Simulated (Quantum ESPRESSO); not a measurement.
# CdSe (F-43m): potentials for phonons, part 2 of 3

Wanted: the same phonon run on CdSe (F-43m) at several levels.

Quantum ESPRESSO 7.5; DFT LDA, scalar-relativistic, plane waves, GBRV ultrasoft pseudopotentials.

So far. Step 2 (A first look): A gap of 0.24 eV on this mesh is too small to trust, so smearing is kept; the start stands at -3.2 GPa. Step 5 (Ground state): The cell stands at -0.037 GPa, close enough for phonons.

## (7) Linear response at Γ

At q = 0 one unit cell holds all displacements; symmetry groups them into irreducible representations that are solved one by one. The response to a field gives ε∞ and the Born charges, which polar modes need.

Input file ph.in:

```
phonons
 &inputph
    prefix='x',
    outdir='./tmp',
    fildyn='g.dyn',
    tr2_ph=1.0d-18,
    epsil=.true.,
 /
0.000000000000 0.000000000000 0.000000000000
```

The run is started by

```console
$ OMP_NUM_THREADS=1 mpirun -n 8 ph.x -nk 8 -in ph.in > ph.out
```

Output:

```text
[banners, grids, parts of the stress and lines that vanish by symmetry left out]
[banner, memory and clock lines left out]
Program PHONON v.7.5

     ./tmp/x.save/

     IMPORTANT: XC functional enforced from input :
     Exchange-correlation= PZ
                           (   1   1   0   0   0   0   0)
     Any further DFT definition will be discarded
     Please, verify this is what you really want

     G-vector sticks info

     Check: negative core charge=   -0.000001

     negative rho (up, down):  2.191E-02 0.000E+00
     Reading collected, re-writing distributed wavefunctions in ./tmp/

     Number and degeneracy of irreps per q-point
       N         xq(1)         xq(2)         xq(3)   N irreps
       1   0.000000000   0.000000000   0.000000000       2
        3   3

     Calculation of q =    0.0000000   0.0000000   0.0000000

     phonons

     bravais-lattice index     =            0
     lattice parameter (alat)  =       8.0328  a.u.
     unit-cell volume          =     366.5140 (a.u.)^3
     number of atoms/cell      =            2
     number of atomic types    =            2
     kinetic-energy cut-off    =      40.0000  Ry
     charge density cut-off    =     240.0000  Ry
     convergence threshold     =      1.0E-18
     beta                      =       0.7000
     number of iterations used =            4
     Exchange-correlation= PZ
                           (   1   1   0   0   0   0   0)

     celldm(1)=    8.03283  celldm(2)=    0.00000  celldm(3)=    0.00000
     celldm(4)=    0.00000  celldm(5)=    0.00000  celldm(6)=    0.00000

     crystal axes: (cart. coord. in units of alat)
               a(1) = ( -0.7071  0.0000  0.7071 )
               a(2) = (  0.0000  0.7071  0.7071 )
               a(3) = ( -0.7071  0.7071  0.0000 )

     reciprocal axes: (cart. coord. in units 2 pi/alat)
               b(1) = ( -0.7071 -0.7071  0.7071 )
               b(2) = (  0.7071  0.7071  0.7071 )
               b(3) = ( -0.7071  0.7071 -0.7071 )

     Atoms inside the unit cell:

     Cartesian axes

     site n.  atom      mass           positions (alat units)
        1  Cd    112.4140   tau(    1) = (    0.00000    0.00000    0.00000  )
        2  Se     78.9710   tau(    2) = (   -1.06066    1.06066    1.06066  )

     Computing dynamical matrix for
                    q = (   0.0000000   0.0000000   0.0000000 )

     25 Sym.Ops. (with q -> -q+G )

     G cutoff =  392.2731  (  23049 G-vectors)     FFT grid: ( 40, 40, 40)
     G cutoff =  261.5154  (  12507 G-vectors)  smooth grid: ( 36, 36, 36)
     number of k points=    72
                       cart. coord. in units 2pi/alat
        k(    1) = (   0.0000000   0.0000000   0.0000000), wk =   0.0011574
        k(    2) = (  -0.0589256   0.0589256  -0.0589256), wk =   0.0092593
        k(    3) = (  -0.1178511   0.1178511  -0.1178511), wk =   0.0092593
        [... further k-points left out ...]

     PseudoPot. # 1 for Cd read from file:
     ./pseudo/Cd.upf
     Pseudo is Ultrasoft + core correction, Zval = 12.0
     Using radial grid of  889 points,  6 beta functions with:
                l(1) =   0
                l(2) =   0
                l(3) =   1
                l(4) =   1
                l(5) =   2
                l(6) =   2
     Q(r) pseudized with  6 coefficients,  rinner =    1.000   1.000   1.000
                                                       1.000   1.000

     PseudoPot. # 2 for Se read from file:
     ./pseudo/Se.upf
     Pseudo is Ultrasoft + core correction, Zval =  6.0
     Using radial grid of  877 points,  6 beta functions with:
                l(1) =   0
                l(2) =   0
                l(3) =   1
                l(4) =   1
                l(5) =   2
                l(6) =   2
     Q(r) pseudized with  8 coefficients,  rinner =    1.300   1.300   1.300
                                                       1.300   1.300

     Mode symmetry, T_d (-43m)  point group:

     Electric field:
     Dielectric constant
     Born effective charges as d Force / d E

     Atomic displacements:
     There are    2 irreducible representations

     Representation     1      3 modes -  To be done

     Representation     2      3 modes -  To be done

     Alpha used in Ewald sum =   2.4000

     negative rho (up, down):  2.191E-02 0.000E+00

     Electric Fields Calculation

      iter #   1   av.it.:   7.1
      thresh= 1.000E-02 alpha_mix =  0.700 |ddv_scf|^2 =  1.995E-07

      iter #   2   av.it.:  15.3
      thresh= 4.467E-05 alpha_mix =  0.700 |ddv_scf|^2 =  1.157E-08

      iter #   3   av.it.:  15.5
      thresh= 1.075E-05 alpha_mix =  0.700 |ddv_scf|^2 =  1.625E-10

      iter #   4   av.it.:  15.5
      thresh= 1.275E-06 alpha_mix =  0.700 |ddv_scf|^2 =  3.533E-12

      iter #   5   av.it.:  15.9
      thresh= 1.880E-07 alpha_mix =  0.700 |ddv_scf|^2 =  1.858E-13

      iter #   6   av.it.:  15.4
      thresh= 4.310E-08 alpha_mix =  0.700 |ddv_scf|^2 =  4.468E-15

      iter #   7   av.it.:  16.0
      thresh= 6.685E-09 alpha_mix =  0.700 |ddv_scf|^2 =  7.564E-17

      iter #   8   av.it.:  16.8
      thresh= 8.697E-10 alpha_mix =  0.700 |ddv_scf|^2 =  4.309E-19

     End of electric fields calculation

          Dielectric constant in cartesian axis

          (      14.617671337      -0.000000000       0.000000000 )
          (      -0.000000000      14.617671337      -0.000000000 )
          (       0.000000000      -0.000000000      14.617671337 )

          Effective charges (d Force / dE) in cartesian axis without acoustic sum rule applied (asr)

           atom    1  Cd    Mean Z*:        2.28813
      Ex  (        2.28813        0.00000        0.00000 )
      Ey  (        0.00000        2.28813       -0.00000 )
      Ez  (        0.00000       -0.00000        2.28813 )
           atom    2  Se    Mean Z*:       -2.30315
      Ex  (       -2.30315        0.00000        0.00000 )
      Ey  (        0.00000       -2.30315       -0.00000 )
      Ez  (        0.00000        0.00000       -2.30315 )

          Effective charges Sum: Mean:       -0.01502
             -0.01502        0.00000        0.00000
              0.00000       -0.01502       -0.00000
              0.00000       -0.00000       -0.01502

          Effective charges (d Force / dE) in cartesian axis with asr applied:
           atom    1  Cd    Mean Z*:        2.29564
      E*x (        2.29564        0.00000       -0.00000 )
      E*y (        0.00000        2.29564       -0.00000 )
      E*z (       -0.00000       -0.00000        2.29564 )
           atom    2  Se    Mean Z*:       -2.29564
      E*x (       -2.29564       -0.00000        0.00000 )
      E*y (       -0.00000       -2.29564        0.00000 )
      E*z (        0.00000        0.00000       -2.29564 )

     Representation #   1 modes #   1   2   3

     Self-consistent Calculation

      iter #   1   av.it.:   5.4
      thresh= 1.000E-02 alpha_mix =  0.700 |ddv_scf|^2 =  8.956E-08

      iter #   2   av.it.:  16.4
      thresh= 2.993E-05 alpha_mix =  0.700 |ddv_scf|^2 =  5.919E-09

      iter #   3   av.it.:  16.9
      thresh= 7.693E-06 alpha_mix =  0.700 |ddv_scf|^2 =  3.746E-10

      iter #   4   av.it.:  16.3
      thresh= 1.936E-06 alpha_mix =  0.700 |ddv_scf|^2 =  7.448E-12

      iter #   5   av.it.:  17.0
      thresh= 2.729E-07 alpha_mix =  0.700 |ddv_scf|^2 =  2.918E-13

      iter #   6   av.it.:  16.7
      thresh= 5.402E-08 alpha_mix =  0.700 |ddv_scf|^2 =  1.133E-15

[...]
End of self-consistent calculation

     Convergence has been achieved

     Representation #   2 modes #   4   5   6

     Self-consistent Calculation

[...]
iter #   2   av.it.:  15.5
      thresh= 1.319E-04 alpha_mix =  0.700 |ddv_scf|^2 =  2.835E-07

      iter #   3   av.it.:  15.0
      thresh= 5.324E-05 alpha_mix =  0.700 |ddv_scf|^2 =  1.300E-10

      iter #   4   av.it.:  17.2
      thresh= 1.140E-06 alpha_mix =  0.700 |ddv_scf|^2 =  8.788E-12

      iter #   5   av.it.:  16.2
      thresh= 2.964E-07 alpha_mix =  0.700 |ddv_scf|^2 =  1.642E-13

      iter #   6   av.it.:  16.1
      thresh= 4.053E-08 alpha_mix =  0.700 |ddv_scf|^2 =  4.925E-16

      iter #   7   av.it.:  15.9
      thresh= 2.219E-09 alpha_mix =  0.700 |ddv_scf|^2 =  1.851E-17

      iter #   8   av.it.:  16.5
      thresh= 4.303E-10 alpha_mix =  0.700 |ddv_scf|^2 =  1.999E-19

     End of self-consistent calculation

     Convergence has been achieved

     Number of q in the star =    1
     List of q in the star:
          1   0.000000000   0.000000000   0.000000000

          Dielectric constant in cartesian axis

          (      14.617671337      -0.000000000       0.000000000 )
          (      -0.000000000      14.617671337      -0.000000000 )
          (       0.000000000      -0.000000000      14.617671337 )

          Effective charges (d Force / dE) in cartesian axis without acoustic sum rule applied (asr)

           atom    1  Cd    Mean Z*:        2.28813
      Ex  (        2.28813        0.00000        0.00000 )
      Ey  (        0.00000        2.28813       -0.00000 )
      Ez  (        0.00000       -0.00000        2.28813 )
           atom    2  Se    Mean Z*:       -2.30315
      Ex  (       -2.30315        0.00000        0.00000 )
      Ey  (        0.00000       -2.30315       -0.00000 )
      Ez  (        0.00000        0.00000       -2.30315 )

          Effective charges Sum: Mean:       -0.01502
             -0.01502        0.00000        0.00000
              0.00000       -0.01502       -0.00000
              0.00000       -0.00000       -0.01502

          Effective charges (d Force / dE) in cartesian axis with asr applied:
           atom    1  Cd    Mean Z*:        2.29564
      E*x (        2.29564        0.00000       -0.00000 )
      E*y (        0.00000        2.29564       -0.00000 )
      E*z (       -0.00000       -0.00000        2.29564 )
           atom    2  Se    Mean Z*:       -2.29564
      E*x (       -2.29564       -0.00000        0.00000 )
      E*y (       -0.00000       -2.29564        0.00000 )
      E*z (        0.00000        0.00000       -2.29564 )

     Diagonalizing the dynamical matrix

     q = (    0.000000000   0.000000000   0.000000000 )

 **************************************************************************
     freq (    1) =      -0.216446 [THz] =      -7.219868 [cm-1]
     freq (    2) =      -0.216446 [THz] =      -7.219868 [cm-1]
     freq (    3) =      -0.216446 [THz] =      -7.219868 [cm-1]
     freq (    4) =       5.274789 [THz] =     175.948009 [cm-1]
     freq (    5) =       5.274789 [THz] =     175.948009 [cm-1]
     freq (    6) =       5.274789 [THz] =     175.948009 [cm-1]
 **************************************************************************

     Mode symmetry, T_d (-43m)  point group:

     freq (   1-   3) =         -7.2  [cm-1]   --> T_2  G_15 P_4   I+R
     freq (   4-   6) =        175.9  [cm-1]   --> T_2  G_15 P_4   I+R
```

The job ended after 1.7 min (8 MPI ranks of Arm Neoverse V2, shared host; 14 min of CPU time).

This step gave:

```yaml
miss_of_the_charge_sum_rule: 0.01502 e
largest_acoustic_frequency_at_the_zone_centre_before_the_sum_rule: -7.22 cm⁻¹
highest_optical_zone_centre_mode_no_lo_to_term: 175.9 cm⁻¹
lowest_optical_zone_centre_mode: 175.9 cm⁻¹
mean_high_frequency_dielectric_constant: 14.62
largest_born_charge_in_size_third_of_the_trace: 2.303 e
```

Born charge (rows field, columns displacement), before the sum rule (e), principal values of the symmetric part by kind of site:

| atom | atoms with these values | low | middle | high | mean |
| --- | --- | --- | --- | --- | --- |
| Cd1 | 1 | 2.29 | 2.29 | 2.29 | 2.29 |
| Se2 | 1 | -2.30 | -2.30 | -2.30 | -2.30 |

In full for Se2:

```
-2.30  0.00  0.00
 0.00 -2.30  0.00
 0.00  0.00 -2.30
```

High-frequency dielectric tensor:

```
14.62  0.00  0.00
 0.00 14.62  0.00
 0.00  0.00 14.62
```

The acoustic modes at Γ come out as far as 7.2 cm⁻¹ from zero, where they should vanish, a small numerical error; the Born charges miss their sum rule by 0.015 e, which is good.

## (8) Zone-centre analysis

A rigid shift of the crystal must cost nothing, but grids and finite bases break this; the acoustic sum rule is imposed before the matrix is diagonalised again. With Born charges the intensities follow, and the static dielectric tensor.

Input file dynmat.in:

```
 &input
    fildyn='g.dyn',
    asr='simple',
    fileig='dynmat.eig',
    lperm=.true.,
 /
```

The run is started by

```console
$ dynmat.x -in dynmat.in > dynmat.out
```

Output:

```text
[banner, memory and clock lines left out]
Program DYNMAT v.7.5

     Reading Dynamical Matrix from file g.dyn
     ...Force constants read
     ...epsilon and Z* read
     A direction for q was not specified:TO-LO splitting will be absent

     Polarizability (A^3 units)
     multiply by 0.180531 for Clausius-Mossotti correction
        58.855479   -0.000000    0.000000
        -0.000000   58.855479   -0.000000
         0.000000   -0.000000   58.855479

     IR activities are in (D/A)^2/amu units

# mode   [cm-1]    [THz]      IR
    1      0.00    0.0000    0.0000
    2      0.00    0.0000    0.0000
    3      0.00    0.0000    0.0000
    4    176.09    5.2790    2.6212
    5    176.09    5.2790    2.6212
    6    176.09    5.2790    2.6212

Electronic dielectric permittivity tensor (relative, adimensional)
        14.617671   -0.000000    0.000000
        -0.000000   14.617671   -0.000000
         0.000000   -0.000000   14.617671

 ... with zone-center polar mode contributions
        17.937387    0.000000    0.000000
         0.000000   17.937387    0.000000
         0.000000    0.000000   17.937387
```

It took 0.46 s on 1 thread.

Numbers from this step:

| Property | Result |
| --- | --- |
| highest optical zone-centre mode (no LO-TO term) | 176.1 cm⁻¹ |
| lowest optical zone-centre mode | 176.1 cm⁻¹ |
| mean static dielectric constant | 17.94 |

Unit eigenvectors of the mass-weighted matrix after the sum rule; no LO-TO term. The modes at Γ (shares of kinetic energy by element, %):

| mode | frequency (cm⁻¹) | symmetry | Cd % | Se % |
| --- | --- | --- | --- | --- |
| 1 | 0.0 | acoustic | 59 | 41 |
| 2 | 0.0 | acoustic | 59 | 41 |
| 3 | 0.0 | acoustic | 59 | 41 |
| 4 | 176.1 | T2 | 41 | 59 |
| 5 | 176.1 | T2 | 41 | 59 |
| 6 | 176.1 | T2 | 41 | 59 |

Displacements in mode 6 (176.1 cm⁻¹), the largest set to 1:
```
Cd1 -0.70  0.00  0.00
Se2  1.00  0.00  0.00
```

Degenerate modes summed, no LO-TO term. Infrared lines, with heights relative to the strongest:

| position (cm⁻¹) | lines merged | label | IR intensity, relative |
| --- | --- | --- | --- |
| 176 | 3 | T2 | 100 |

Static dielectric tensor (ions relaxed, fixed cell):

```
17.94  0.00  0.00
 0.00 17.94  0.00
 0.00  0.00 17.94
```

The rule moves no optical mode by more than 0.2 cm⁻¹.

## (9) Modes along a direction of q (1 0 0)

A longitudinal polar mode sets up a macroscopic field that stiffens it; the term hangs on the direction from which q goes to zero.

Input file dynmat.in:

```
 &input
    fildyn='g.dyn',
    asr='simple',
    fileig='dynmat.eig',
    q(1)=1.0,
    q(2)=0.0,
    q(3)=0.0,
 /
```

The run is started by

```console
$ dynmat.x -in dynmat.in > dynmat.out
```

Output:

```text
[banner, memory and clock lines left out]
Program DYNMAT v.7.5

     Reading Dynamical Matrix from file g.dyn
     ...Force constants read
     ...epsilon and Z* read

     Polarizability (A^3 units)
     multiply by 0.180531 for Clausius-Mossotti correction
        58.855479   -0.000000    0.000000
        -0.000000   58.855479   -0.000000
         0.000000   -0.000000   58.855479

     IR activities are in (D/A)^2/amu units

# mode   [cm-1]    [THz]      IR
    1     -0.00   -0.0000    0.0000
    2      0.00    0.0000    0.0000
    3      0.00    0.0000    0.0000
    4    176.09    5.2790    2.6212
    5    176.09    5.2790    2.6212
    6    195.06    5.8477    2.6212
```

Elapsed: 0.46 s, on 1 thread.

Read from the output:

```
highest mode moved by the LO-TO term : 195.1 cm⁻¹
```

Zone-centre frequencies as printed; negative means imaginary. Modes:

| mode | frequency (cm⁻¹) |
| --- | --- |
| 1 | 0 |
| 2 | 0 |
| 3 | 0 |
| 4 | 176.1 |
| 5 | 176.1 |
| 6 | 195.1 |

The field moves one mode, from 176 to 195 cm⁻¹; the others stay.

## (10) Relaxation, LDA, JTH PAW

The potential files change with the level, under the same file names as before.

This step: DFT LDA, scalar-relativistic, plane waves, JTH PAW pseudopotentials (Quantum ESPRESSO 7.5).

Input file relax.in:

```
 &control
    calculation='vc-relax',
    prefix='x',
    outdir='./tmp',
    pseudo_dir='./pseudo',
    tprnfor=.true.,
    tstress=.true.,
    forc_conv_thr=2.0d-05,
    etot_conv_thr=1.0d-07,
    nstep=40,
 /
 &system
    ibrav=0,
    nat=2,
    ntyp=2,
    ecutwfc=48,
    ecutrho=240.0,
    occupations='fixed',
    nbnd=11,
 /
 &electrons
    conv_thr=1.0d-11,
    mixing_beta=0.7,
    electron_maxstep=100,
 /
 &ions
 /
 &cell
    press_conv_thr=0.2,
 /
ATOMIC_SPECIES
 Cd    112.4140  Cd.upf
 Se     78.9710  Se.upf
CELL_PARAMETERS angstrom
    -3.005762340    0.000000000    3.005762340
     0.000000000    3.005762340    3.005762340
    -3.005762340    3.005762340    0.000000000
ATOMIC_POSITIONS crystal
 Cd     0.000000000   0.000000000   0.000000000
 Se     0.750000000   0.750000000   0.750000000
K_POINTS automatic
 10 10 10 0 0 0
```

The run is started by

```console
$ OMP_NUM_THREADS=1 mpirun -n 8 pw.x -nk 8 -in relax.in > relax.out
```

Output:

```text
[banners, grids, parts of the stress and lines that vanish by symmetry left out]
[banner, memory and clock lines left out]
Program PWSCF v.7.5

[...]
kinetic-energy cutoff     =      48.0000  Ry
     charge density cutoff     =     240.0000  Ry
     scf convergence threshold =      1.0E-11
[...]
energy convergence thresh.=      1.0E-07
     force convergence thresh. =      2.0E-05
     press convergence thresh. =      2.0E-01
     Exchange-correlation= SLA PW NOGX NOGC
                           (   1   4   0   0   0   0   0)
[...]
24 Sym. Ops. (no inversion) found
[...]
number of k points=    47
[...]
c_bands:  2 eigenvalues not converged
[...]
End of self-consistent calculation
[...]
highest occupied, lowest unoccupied level (ev):     5.7101    6.1010
!    total energy              =    -554.72853067 Ry
[...]
(   1   4   0   0   0   0   0)
[...]
24 Sym. Ops. (no inversion) found
[...]
number of k points=    47
[...]
c_bands:  1 eigenvalues not converged
     c_bands:  1 eigenvalues not converged
     c_bands:  1 eigenvalues not converged
     c_bands:  1 eigenvalues not converged
[...]
c_bands:  4 eigenvalues not converged
     c_bands:  1 eigenvalues not converged
[...]
End of self-consistent calculation
[...]
highest occupied, lowest unoccupied level (ev):     5.7477    6.1442
!    total energy              =    -554.72853057 Ry
[...]
convergence has been achieved in  12 iterations
[...]
atom    1 type  1   force =     0.00000000    0.00000000   -0.00000000
     atom    2 type  2   force =    -0.00000000    0.00000000    0.00000000
     Total force =     0.000000     Total SCF correction =     0.000000
[...]
total   stress  (Ry/bohr**3)                   (kbar)     P=        0.02
[...]
XML data file, charge density, pseudopotentials, collected wavefunctions
```

Wall time 29 s (8 MPI ranks).

Little changed from the start: no atom moved by 0.005 Å and no cell edge by 0.1 %.

Read from the output:

| Item | Value |
| --- | --- |
| volume per atom | 27.08 Å³ |
| pressure | 0.002 GPa |
| gap on the k-mesh | 0.3965 eV |

The volume changes by -0.3 % from the cell with which this run began.

## (11) Ground state, LDA, JTH PAW

Input file scf.in:

```
 &control
    calculation='scf',
    prefix='x',
    outdir='./tmp',
    pseudo_dir='./pseudo',
    tprnfor=.true.,
    tstress=.true.,
 /
 &system
    ibrav=0,
    nat=2,
    ntyp=2,
    ecutwfc=40.0,
    ecutrho=200.0,
    occupations='fixed',
    nbnd=11,
 /
 &electrons
    conv_thr=1.0d-12,
    mixing_beta=0.7,
    electron_maxstep=100,
 /
ATOMIC_SPECIES
 Cd    112.4140  Cd.upf
 Se     78.9710  Se.upf
CELL_PARAMETERS angstrom
    -3.002909807    0.000000000    3.002909807
     0.000000000    3.002909807    3.002909807
    -3.002909807    3.002909807    0.000000000
ATOMIC_POSITIONS crystal
 Cd     0.000000000   0.000000000   0.000000000
 Se     0.750000000   0.750000000   0.750000000
K_POINTS automatic
 12 12 12 0 0 0
```

The run is started by

```console
$ OMP_NUM_THREADS=1 mpirun -n 8 pw.x -nk 8 -in scf.in > scf.out
```

Output:

```text
[banners, grids, parts of the stress and lines that vanish by symmetry left out]
[banner, memory and clock lines left out]
Program PWSCF v.7.5

[...]
kinetic-energy cutoff     =      40.0000  Ry
     charge density cutoff     =     200.0000  Ry
     scf convergence threshold =      1.0E-12
[...]
Exchange-correlation= SLA PW NOGX NOGC
                           (   1   4   0   0   0   0   0)
[...]
24 Sym. Ops. (no inversion) found
[...]
number of k points=    72
[...]
c_bands:  1 eigenvalues not converged
     c_bands:  5 eigenvalues not converged
[...]
End of self-consistent calculation
[...]
highest occupied, lowest unoccupied level (ev):     5.7475    6.1441
!    total energy              =    -554.72831623 Ry
[...]
convergence has been achieved in  13 iterations
[...]
atom    1 type  1   force =    -0.00000000   -0.00000000   -0.00000000
     atom    2 type  2   force =     0.00000000    0.00000000    0.00000000
     Total force =     0.000000     Total SCF correction =     0.000000
[...]
total   stress  (Ry/bohr**3)                   (kbar)     P=        0.64
[...]
XML data file, charge density, pseudopotentials, collected wavefunctions
```

It took 11 s on 8 MPI ranks; 85 s of CPU time.

This step gave:

```yaml
pressure: 0.064 GPa
gap_on_the_k_mesh: 0.3966 eV
```

[end of part 2 of 3]

[Host names and launcher messages were left out of these logs when they were recorded.]

[Logs are printed without paths, hosts, clocks, repeated set-up lines and the standing remarks that a program may print on its own settings, such as how far it seeks lower states.]

[Hosts, paths, dates, database ids (printed as entryN), source tags and the programs' standing remarks are cut or masked in the printed files.]
